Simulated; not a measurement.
## Charge state 0 of Mg_Zn in ZnO (P6_3mc)

One charge state (0) of a substitutional impurity in ZnO (P6_3mc), run in a cell of 72 host atoms with 1 Zn taken out and 1 Mg put in.

Method: plane-wave PAW DFT, r2SCAN; relaxation and single points of a defect supercell.

**1. Starting point**

The cell holds 72 atoms: 35 Zn, 36 O and 1 Mg. Cell: a = 9.705 Å, b = 9.705 Å, c = 10.424 Å, α = 90.0°, β = 90.0°, γ = 120.0°. It derives from ZnO (space group P6_3mc). Nearest the centre at fractional (0.444, 0.556, 0.500): Mg38 at 0.00 Å, O11 at 1.97 Å, O43 at 1.97 Å, O35 at 1.97 Å, O40 at 1.98 Å, Zn9 at 3.21 Å, Zn41 at 3.21 Å, Zn13 at 3.21 Å.

Structure file:

```xyz
72
Lattice="9.7047 0.0000 0.0000 -4.8523 8.4045 0.0000 0.0000 0.0000 10.4244" Properties=species:S:1:pos:R:3 pbc="T T T"
Zn    1.6174    0.9338    2.6083
Zn    0.0000    1.8677    0.0022
O     1.6174    0.9338    4.5862
O     0.0000    1.8677    1.9801
Zn    1.6174    0.9338    7.8205
Zn    0.0000    1.8677    5.2144
O     1.6174    0.9338    9.7984
O     0.0000    1.8677    7.1923
Zn    0.0000    3.7353    2.6083
Zn   -1.6174    4.6692    0.0022
O     0.0000    3.7353    4.5862
O    -1.6174    4.6692    1.9801
Zn    0.0000    3.7353    7.8205
Zn   -1.6174    4.6692    5.2144
O     0.0000    3.7353    9.7984
O    -1.6174    4.6692    7.1923
Zn   -1.6174    6.5368    2.6083
Zn   -3.2349    7.4707    0.0022
O    -1.6174    6.5368    4.5862
O    -3.2349    7.4707    1.9801
Zn   -1.6174    6.5368    7.8205
Zn   -3.2349    7.4707    5.2144
O    -1.6174    6.5368    9.7984
O    -3.2349    7.4707    7.1923
Zn    4.8523    0.9338    2.6083
Zn    3.2349    1.8677    0.0022
O     4.8523    0.9338    4.5862
O     3.2349    1.8677    1.9801
Zn    4.8523    0.9338    7.8205
Zn    3.2349    1.8677    5.2144
O     4.8523    0.9338    9.7984
O     3.2349    1.8677    7.1923
Zn    3.2349    3.7353    2.6083
Zn    1.6174    4.6692    0.0022
O     3.2349    3.7353    4.5862
O     1.6174    4.6692    1.9801
Zn    3.2349    3.7353    7.8205
Mg    1.6174    4.6692    5.2144
O     3.2349    3.7353    9.7984
O     1.6174    4.6692    7.1923
Zn    1.6174    6.5368    2.6083
Zn    0.0000    7.4707    0.0022
O     1.6174    6.5368    4.5862
O     0.0000    7.4707    1.9801
Zn    1.6174    6.5368    7.8205
Zn    0.0000    7.4707    5.2144
O     1.6174    6.5368    9.7984
O     0.0000    7.4707    7.1923
Zn    8.0872    0.9338    2.6083
Zn    6.4698    1.8677    0.0022
O     8.0872    0.9338    4.5862
O     6.4698    1.8677    1.9801
Zn    8.0872    0.9338    7.8205
Zn    6.4698    1.8677    5.2144
O     8.0872    0.9338    9.7984
O     6.4698    1.8677    7.1923
Zn    6.4698    3.7353    2.6083
Zn    4.8523    4.6692    0.0022
O     6.4698    3.7353    4.5862
O     4.8523    4.6692    1.9801
Zn    6.4698    3.7353    7.8205
Zn    4.8523    4.6692    5.2144
O     6.4698    3.7353    9.7984
O     4.8523    4.6692    7.1923
Zn    4.8523    6.5368    2.6083
Zn    3.2349    7.4707    0.0022
O     4.8523    6.5368    4.5862
O     3.2349    7.4707    1.9801
Zn    4.8523    6.5368    7.8205
Zn    3.2349    7.4707    5.2144
O     4.8523    6.5368    9.7984
O     3.2349    7.4707    7.1923
```

Screening for the image-charge correction: ε∞ = (5.30, 5.30, 5.34), ε0 = (10.07, 10.07, 10.93), from a response run on this crystal (DFPT, PBEsol) at that run's own cell.

The cell's shortest repeat is 9.7 Å.

**2. Relaxing the atoms, r2SCAN**

Random displacements of about 0.05 Å break the site symmetry at the start, so that the relaxation can reach a distorted minimum if there is one. Forces are taken at one point at (¼, ¼, ¼).

Contents of q0.relax/input.yaml:

```yaml
crystal:
  lattice:
    - [3.23489549, 0.0, 0.0]
    - [-1.61744775, 2.80150168, 0.0]
    - [0.0, 0.0, 5.2122085]
  atoms:
    - { symbol: Zn, position: [0.66666667, 0.33333333, 0.50041752] }
    - { symbol: Zn, position: [0.33333333, 0.66666667, 0.00041752] }
    - { symbol: O, position: [0.66666667, 0.33333333, 0.87989248] }
    - { symbol: O, position: [0.33333333, 0.66666667, 0.37989248] }
  supercell: [3, 3, 2]
  defects: [{ substitution: { at: 37, symbol: Mg } }]
basis:
  ecutwfc: 500
  xc_grid: 2
hamiltonian:
  xc: r2scan
  pseudopotentials: { kind: paw, paw: { folder: soft_1 } }
kpoints:
  mp_grid: { grid: [1, 1, 1], shift: [0.25, 0.25, 0.25] }
scf:
  occupations: { method: fixed }
  max_iter: 80
output:
  forces: true
  charged_corrections: { epsilon: [5.3, 5.3, 5.34], static_epsilon: [10.07, 10.07, 10.93] }
relax:
  f_tol: 0.02
  max_steps: 80
  random_displacement: { amplitude: 0.05, seed: 7639 }
checkpoint:
  write: "../q0.relax.run"
  compress: false
  write_wavefunctions: true
  write_every: 100000
```

Command:

```console
$ dft run input.yaml --threads 4 --pin off --max-ram 15073MiB --backend cpu --events-out ev --progress --plain --runs-dir out
```

Numbers of over 12 decimals in the logs are rounded to 6 here.

What it wrote:

```text
[... repeated set-up lines and file paths are left out, and long positions are rounded to six places ...]
Engine: dft, aarch64-unknown-linux-gnu
Pseudopotentials: kind: paw
Pseudopotential: Zn, paw, valence charge 12, recommended cutoff 500 eV (meta_gga), soft_1/Zn.paw
Pseudopotential: O, paw, valence charge 6, recommended cutoff 500 eV (meta_gga), soft_1/O.paw
Pseudopotential: Mg, paw, valence charge 10, recommended cutoff 500 eV (meta_gga), soft_1/Mg.paw
Functional definition: r2SCAN
  parameter k0 = 0.174
  parameter k1 = 0.065
  parameter a1 = 4.9479
  exchange = r2scan_x(k0 = k0, k1 = k1, a1 = a1)
  correlation = r2scan_c
Crystal: 72 atoms, lattice volume = 850.248 Å³
Basis set: ecut = 500 eV, 21561 PW (Γ), exchange–correlation on 144×144×160 points (8 copies of the dense FFT grid, shifted against one another)
Bands: 395, of which v1, the nominal top of the filled ones, is band 323 counted from 1 (322 counted from 0)
Symmetry: 1 space group operations
k-points: 1
Non-local potential: Zn, projectors of the file, l = 0: 2, l = 1: 2, l = 2: 3, l = 3: 1
Non-local potential: O, projectors of the file, l = 0: 2, l = 1: 2, l = 2: 1
Non-local potential: Mg, projectors of the file, l = 0: 3, l = 1: 2, l = 2: 1
PAW form: soft (Blöchl's): semilocal exchange-correlation on the pseudo side does not see the compensation charge
PAW frozen core: Zn, regenerated for the run's functional (the file was generated under x = pbe(κ = 0.804, μ = 0.219515), c = pbe(β = 0.066725))
PAW frozen core: O, regenerated for the run's functional (the file was generated under x = pbe(κ = 0.804, μ = 0.219515), c = pbe(β = 0.066725))
PAW frozen core: Mg, regenerated for the run's functional (the file was generated under x = pbe(κ = 0.804, μ = 0.219515), c = pbe(β = 0.066725))
PAW one-centre angular grid: Zn, 590 points (default); XC on 160 Gauss nodes
PAW one-centre angular grid: O, 302 points (default); XC on 160 Gauss nodes
PAW one-centre angular grid: Mg, 302 points (default); XC on 224 Gauss nodes
Initial density: superposition of atomic densities (chi_scale 0.1, normalization cell, long waves kept (reshape's long-wave potential 0.04 eV rms))
Initial wavefunctions: pseudopotential atomic-orbital guess
Functional: x = r2scan, c = r2scan; τ floored in thin density (d = 2e-4 eV/Å³)
SCF iter   1: F=—  HF=-138837.425811 eV  |F-HF|=—  |Δ(HF+E_count)|=         —  Δρ=1.23e-1  dr2=6.80e1  dr2_τ=1.62e0  ethr=3.10e-3  ⟨swp⟩=5.0  Hψ=1438  notcnv=0  defer=69
preconditioner: auto → Resta (q_TF=auto, 2.606 Å⁻¹)  ε∞=5.7  [insulator: Δε(μ)=3.280 eV  Ē_g=14.882 eV  n_scr=242 (ndim 8)  ℏωp=32.2 eV  f_vac=0.000  ε∞_Penn≈5.7]
SCF iter   2: F=—  HF=-138820.655579 eV  |F-HF|=—  |Δ(HF+E_count)|=    1.68e1  Δρ=3.05e-2  dr2=6.67e0  dr2_τ=3.17e-1  ethr=3.10e-3  ⟨swp⟩=3.0  Hψ=762  notcnv=0  defer=69
SCF iter   3: F=—  HF=-138819.976946 eV  |F-HF|=—  |Δ(HF+E_count)|=   6.79e-1  Δρ=2.14e-2  dr2=3.11e0  dr2_τ=7.20e-2  ethr=1.03e-3  ⟨swp⟩=2.0  Hψ=717  notcnv=0  defer=69
SCF iter   4: F=—  HF=-138820.007924 eV  |F-HF|=—  |Δ(HF+E_count)|=   3.10e-2  Δρ=8.24e-3  dr2=2.80e-1  dr2_τ=1.10e-2  ethr=4.81e-4  ⟨swp⟩=2.0  Hψ=615  notcnv=0  defer=69
SCF iter   5: F=—  HF=-138820.203642 eV  |F-HF|=—  |Δ(HF+E_count)|=   1.96e-1  Δρ=3.32e-3  dr2=8.48e-2  dr2_τ=4.77e-3  ethr=4.34e-5  ⟨swp⟩=2.0  Hψ=755  notcnv=0  defer=70
SCF iter   6: F=—  HF=-138820.180774 eV  |F-HF|=—  |Δ(HF+E_count)|=   2.29e-2  Δρ=1.31e-3  dr2=7.43e-3  dr2_τ=1.50e-4  ethr=1.31e-5  ⟨swp⟩=2.0  Hψ=654  notcnv=0  defer=70
SCF iter   7: F=—  HF=-138820.184646 eV  |F-HF|=—  |Δ(HF+E_count)|=   3.87e-3  Δρ=3.16e-4  dr2=6.31e-4  dr2_τ=3.55e-5  ethr=1.15e-6  ⟨swp⟩=2.0  Hψ=654  notcnv=0  defer=70
SCF iter   8: F=—  HF=-138820.184811 eV  |F-HF|=—  |Δ(HF+E_count)|=   1.65e-4  Δρ=2.59e-4  dr2=3.40e-4  dr2_τ=2.46e-5  ethr=9.76e-8  ⟨swp⟩=2.0  Hψ=652  notcnv=0  defer=70
SCF iter   9: F=—  HF=-138820.184678 eV  |F-HF|=—  |Δ(HF+E_count)|=   1.34e-4  Δρ=5.64e-5  dr2=1.90e-5  dr2_τ=6.28e-7  ethr=5.26e-8  ⟨swp⟩=2.0  Hψ=645  notcnv=0  defer=70
SCF iter  10: F=-138820.184676 eV  HF=-138820.184682 eV  |F-HF|=6.03e-6  |Δ(HF+E_count)|=   3.98e-6  Δρ=3.52e-5  dr2=7.07e-6  dr2_τ=6.66e-7  ethr=1.55e-9  ⟨swp⟩=4.0  Hψ=1349  notcnv=0
SCF 1 converged in 10 iterations: F = -138820.184676 eV  dr2 = 7.07e-6
  greatest PAW one-centre occupation: 1.000 electrons in one spin orbital (limit 2), on the Mg atom at site 37 (counted from 0), in its partial waves of l = 0
relax step   1: F+E_penalty+E_count = -138820.18467559 eV  Δ(F+E_penalty+E_count) = +0.000e0 eV  max|allowed force component| = 1.043e0 eV/Å  Δτ_max = 0.0000 Å  (10 SCF iters, dr2 threshold 1.00e-5 eV, accepted)
[... the SCF cycles and remarks between the steps are left out from here to the last step ...]
relax step   2: F+E_penalty+E_count = -138820.83304004 eV  Δ(F+E_penalty+E_count) = -6.484e-1 eV  max|allowed force component| = 6.847e-1 eV/Å  Δτ_max = 0.0364 Å  (6 SCF iters, dr2 threshold 6.80e-5 eV, accepted)
relax step   3: F+E_penalty+E_count = -138821.30859282 eV  Δ(F+E_penalty+E_count) = -4.756e-1 eV  max|allowed force component| = 4.368e-2 eV/Å  Δτ_max = 0.0531 Å  (7 SCF iters, dr2 threshold 2.93e-5 eV, accepted)
relax step   4: F+E_penalty+E_count = -138821.30725903 eV  Δ(F+E_penalty+E_count) = +1.334e-3 eV  max|allowed force component| = 4.195e-2 eV/Å  Δτ_max = 0.0083 Å  (7 SCF iters, rejected (line search))
SCF iter   1: F=—  HF=-138821.299776 eV  |F-HF|=—  |Δ(HF+E_count)|=         —  Δρ=1.49e-3  dr2=8.30e-3  dr2_τ=4.41e-2  ethr=1.30e-5  ⟨swp⟩=5.0  Hψ=892  notcnv=0  defer=70
SCF iter   2: F=—  HF=-138821.308377 eV  |F-HF|=—  |Δ(HF+E_count)|=   8.60e-3  Δρ=7.94e-4  dr2=1.95e-3  dr2_τ=5.81e-5  ethr=1.28e-6  ⟨swp⟩=3.0  Hψ=753  notcnv=0  defer=70
SCF iter   3: F=—  HF=-138821.308415 eV  |F-HF|=—  |Δ(HF+E_count)|=   3.78e-5  Δρ=1.34e-4  dr2=7.22e-5  dr2_τ=1.22e-5  ethr=3.02e-7  ⟨swp⟩=3.0  Hψ=703  notcnv=0  defer=69
SCF iter   4: F=—  HF=-138821.309130 eV  |F-HF|=—  |Δ(HF+E_count)|=   7.15e-4  Δρ=3.98e-5  dr2=8.97e-6  dr2_τ=1.18e-6  ethr=1.12e-8  ⟨swp⟩=2.0  Hψ=648  notcnv=0  defer=67
SCF iter   5: F=—  HF=-138821.309131 eV  |F-HF|=—  |Δ(HF+E_count)|=   1.22e-6  Δρ=1.60e-5  dr2=1.71e-6  dr2_τ=1.10e-7  ethr=1.39e-9  ⟨swp⟩=2.0  Hψ=648  notcnv=0  defer=67
SCF iter   6: F=—  HF=-138821.309132 eV  |F-HF|=—  |Δ(HF+E_count)|=   8.98e-7  Δρ=7.37e-6  dr2=3.17e-7  dr2_τ=1.11e-8  ethr=2.65e-10  ⟨swp⟩=2.0  Hψ=633  notcnv=0  defer=67
SCF iter   7: F=-138821.309132 eV  HF=-138821.309132 eV  |F-HF|=2.91e-9  |Δ(HF+E_count)|=   8.66e-8  Δρ=1.87e-6  dr2=2.36e-8  dr2_τ=8.43e-10  ethr=1.55e-11  ⟨swp⟩=4.0  Hψ=1331  notcnv=0
SCF 5 converged in 7 iterations: F = -138821.309132 eV  dr2 = 2.36e-8
relax step   5: F+E_penalty+E_count = -138821.30913161 eV  Δ(F+E_penalty+E_count) = -5.388e-4 eV  max|allowed force component| = 1.976e-2 eV/Å  Δτ_max = 0.0040 Å  (7 SCF iters, accepted)
NSCF: frozen V_eff on 1 k-points
the band table was solved once a step of the walk had ended and its energy, with any forces and stress, was formed, with the checks that follow a solve (1527 applications of the Hamiltonian). They found nothing against the state; [...]
iter 1 solved again at ethr=3.66e-12 eV; its pass at ethr=3.10e-3 eV (dr2=2.36e-8 eV) is discarded
SCF iter   1: F=—  HF=-138821.309132 eV  |F-HF|=—  |Δ(HF+E_count)|=         —  Δρ=1.87e-6  dr2=2.35e-8  dr2_τ=8.42e-10  ethr=3.66e-12  ⟨swp⟩=3.0  Hψ=1446  notcnv=0
SCF iter   2: F=-138821.309132 eV  HF=-138821.309132 eV  |F-HF|=8.73e-11  |Δ(HF+E_count)|=   1.80e-9  Δρ=1.00e-6  dr2=8.87e-9  dr2_τ=1.83e-10  ethr=3.64e-12  ⟨swp⟩=3.0  Hψ=1004  notcnv=0
SCF 6 converged in 2 iterations: F = -138821.309132 eV  dr2 = 8.87e-9
NSCF: frozen V_eff on 1 k-points
the band table was solved once a step of the walk had ended and its energy, with any forces and stress, was formed, with the checks that follow a solve (1118 applications of the Hamiltonian). They found nothing against the state; [...]
SCF converged after 2 iterations
Free energy (F): -138821.309132 eV
Harris-Foulkes:  -138821.309132 eV  (|F-HF|=8.73e-11)
Internal energy: -138821.309132 eV  (E = F + TS)
E sigma→0 (E₀):  -138821.309132 eV
Fermi energy:    6.652859 eV
--- Per-component energies (eV) ---
  E_band       = 476.032967
  E_kinetic    = 11266.127358
  E_local      = -79799.637012  (includes V_loc(G=0)·N_el)
  E_nonlocal   = 31178.769753
  E_hartree    = 30032.954857
  E_xc         = -5002.291136
  E_vxc        = -5474.326980  (∫ρ·V_xc dr)
  E_paw        = -73392.007960  (= ΣΔE_a)
  E_vpaw       = -17084.211802  (= ΣTr[D̂ρ^β])
  E_aug_tail   = 0.011725  (compensation charges beyond the density's cutoff)
  E_vtau       = 323.392472  (kinetic-family band-sum trace: ∫τ·v_τ [+ j·A + Jᵃ·Aᵃ] dr)
  E_ewald      = -53097.669039
  E_core_change = -7.567679  (= ΣΔE_core)
  E_smearing   = -0.000000  (= −TS)
  E_closure    = -0.000000  (closes the sum)
  Σ components = -138821.309132   (vs F -138821.309132, Δ=0.00e0)
--- Forces (eV/Å), atoms counted from 1 ---
  atom   1  Zn    -0.00126846    -0.00151040    -0.00086749
  atom   2  Zn     0.00098491     0.00236525    -0.00268248
  [... 6 atoms left out ...]
  atom   9  Zn     0.00137843    -0.00058047    -0.00094489
  [... 1 atom left out ...]
  atom  11  O      0.00181628     0.00581427    -0.00042851
  [... 1 atom left out ...]
  atom  13  Zn    -0.00162901    -0.00078815     0.00012921
  [... 19 atoms left out ...]
  atom  33  Zn     0.00213972    -0.00202724    -0.00587440
  [... 1 atom left out ...]
  atom  35  O     -0.00642102     0.00404282     0.00138160
  [... 2 atoms left out ...]
  atom  38  Mg     0.00625711    -0.00083835     0.01993187
  [... 1 atom left out ...]
  atom  40  O     -0.00046107     0.00186576     0.01490270
  atom  41  Zn    -0.00001178    -0.00390574    -0.00290895
  [... 1 atom left out ...]
  atom  43  O     -0.00337162    -0.00490240     0.00034738
  [... 1 atom left out ...]
  atom  45  Zn     0.00191392     0.00445364    -0.00118728
  [... 27 atoms left out ...]
  max |Σ_I F_I| component: 1.20e-2 eV/Å
--- Band table (eV) ---
  k-point 0: bands = ["-68.7024", "-33.8257", "-33.8198", "-33.8187", [... 387 left out ...] "17.7429", "17.7557", "17.7646", "17.7994"]
--- Relaxed structure (5 steps of the walk, 4 accepted, 0 SCFs on fresh bases) ---
  F+E_penalty+E_count = -138821.30913161 eV   max|allowed force component| = 1.976e-2 eV/Å
  atoms:
    - { symbol: Zn, position: [0.222338, 0.110381, 0.250472] }
    - { symbol: Zn, position: [0.110561, 0.221751, 0.000305] }
    [... 6 atoms left out ...]
    - { symbol: Zn, position: [0.221068, 0.443153, 0.250794] }
    [... 1 atom left out ...]
    - { symbol: O, position: [0.222298, 0.444100, 0.440511] }
    [... 1 atom left out ...]
    - { symbol: Zn, position: [0.223097, 0.444110, 0.750766] }
    [... 19 atoms left out ...]
    - { symbol: Zn, position: [0.556213, 0.443200, 0.250871] }
    [... 1 atom left out ...]
    - { symbol: O, position: [0.555097, 0.444003, 0.440589] }
    [... 2 atoms left out ...]
    - { symbol: Mg, position: [0.444132, 0.554884, 0.499164] }
    [... 1 atom left out ...]
    - { symbol: O, position: [0.444247, 0.554747, 0.688297] }
    - { symbol: Zn, position: [0.556161, 0.778258, 0.250815] }
    [... 1 atom left out ...]
    - { symbol: O, position: [0.554924, 0.776739, 0.440509] }
    [... 1 atom left out ...]
    - { symbol: Zn, position: [0.554866, 0.775858, 0.750811] }
    [... 27 atoms left out ...]
```

It took 3 min on 4 threads of Arm Neoverse V2, shared host; peak memory 2.8 GiB; 11 min of CPU time.

Step by step:

| step | energy less that of the first step (eV) | largest force component (eV/Å) |
| --- | --- | --- |
| 1 | 0.0000 | 1.0432 |
| 2 | -0.6484 | 0.6847 |
| 3 | -1.1239 | 0.0437 |
| 4 | -1.1226 | 0.0419 |
| 5 | -1.1245 | 0.0198 |

Relaxation step 4 was tried and not accepted.

The atoms that moved most (Å, from the sites as typed, ahead of the random displacement, the mean shift of all atoms taken out):

| atom | dx | dy | dz | length |
| --- | --- | --- | --- | --- |
| O40 | 0.001 | -0.002 | -0.020 | 0.020 |
| O36 | 0.002 | 0.000 | 0.019 | 0.019 |
| Zn34 | -0.004 | 0.001 | 0.016 | 0.016 |
| Mg38 | -0.001 | 0.000 | -0.013 | 0.013 |
| Zn33 | 0.012 | -0.005 | 0.004 | 0.013 |
| Zn45 | 0.002 | -0.011 | 0.004 | 0.012 |
| Zn41 | 0.003 | 0.009 | 0.004 | 0.010 |
| Zn13 | 0.009 | 0.002 | 0.003 | 0.010 |

The largest force component ends at 0.0198 eV/Å, within the tolerance of 0.02 eV/Å. The energy fell by 1.12 eV, counted from the randomly displaced start.

Neighbours of Mg38 at the end:

| atom | distance (Å) |
| --- | --- |
| O35 | 1.962 |
| O11 | 1.962 |
| O43 | 1.962 |
| O40 | 1.972 |
| Zn9 | 3.197 |
| Zn41 | 3.198 |
| Zn33 | 3.199 |
| O36 | 3.202 |
| Zn13 | 3.214 |
| Zn45 | 3.214 |
| Zn37 | 3.217 |
| Zn30 | 3.235 |
| Zn70 | 3.235 |
| Zn62 | 3.235 |
| Zn6 | 3.236 |
| Zn14 | 3.236 |

[end of part 1 of 2]

[Logs are printed without paths, hosts, clocks, repeated set-up lines and the standing remarks that a program may print on its own settings, such as how far it seeks lower states.]

[Hosts, paths, dates, database ids (printed as entryN), source tags and the programs' standing remarks are cut or masked in the printed files.]

[A defect's name tells the site on which it was built; relaxed atoms can leave that site.]

[For some hosts the program warned that the k-mesh of the response run may be too coarse for force constants and the static dielectric constant; such warnings are not shown here.]
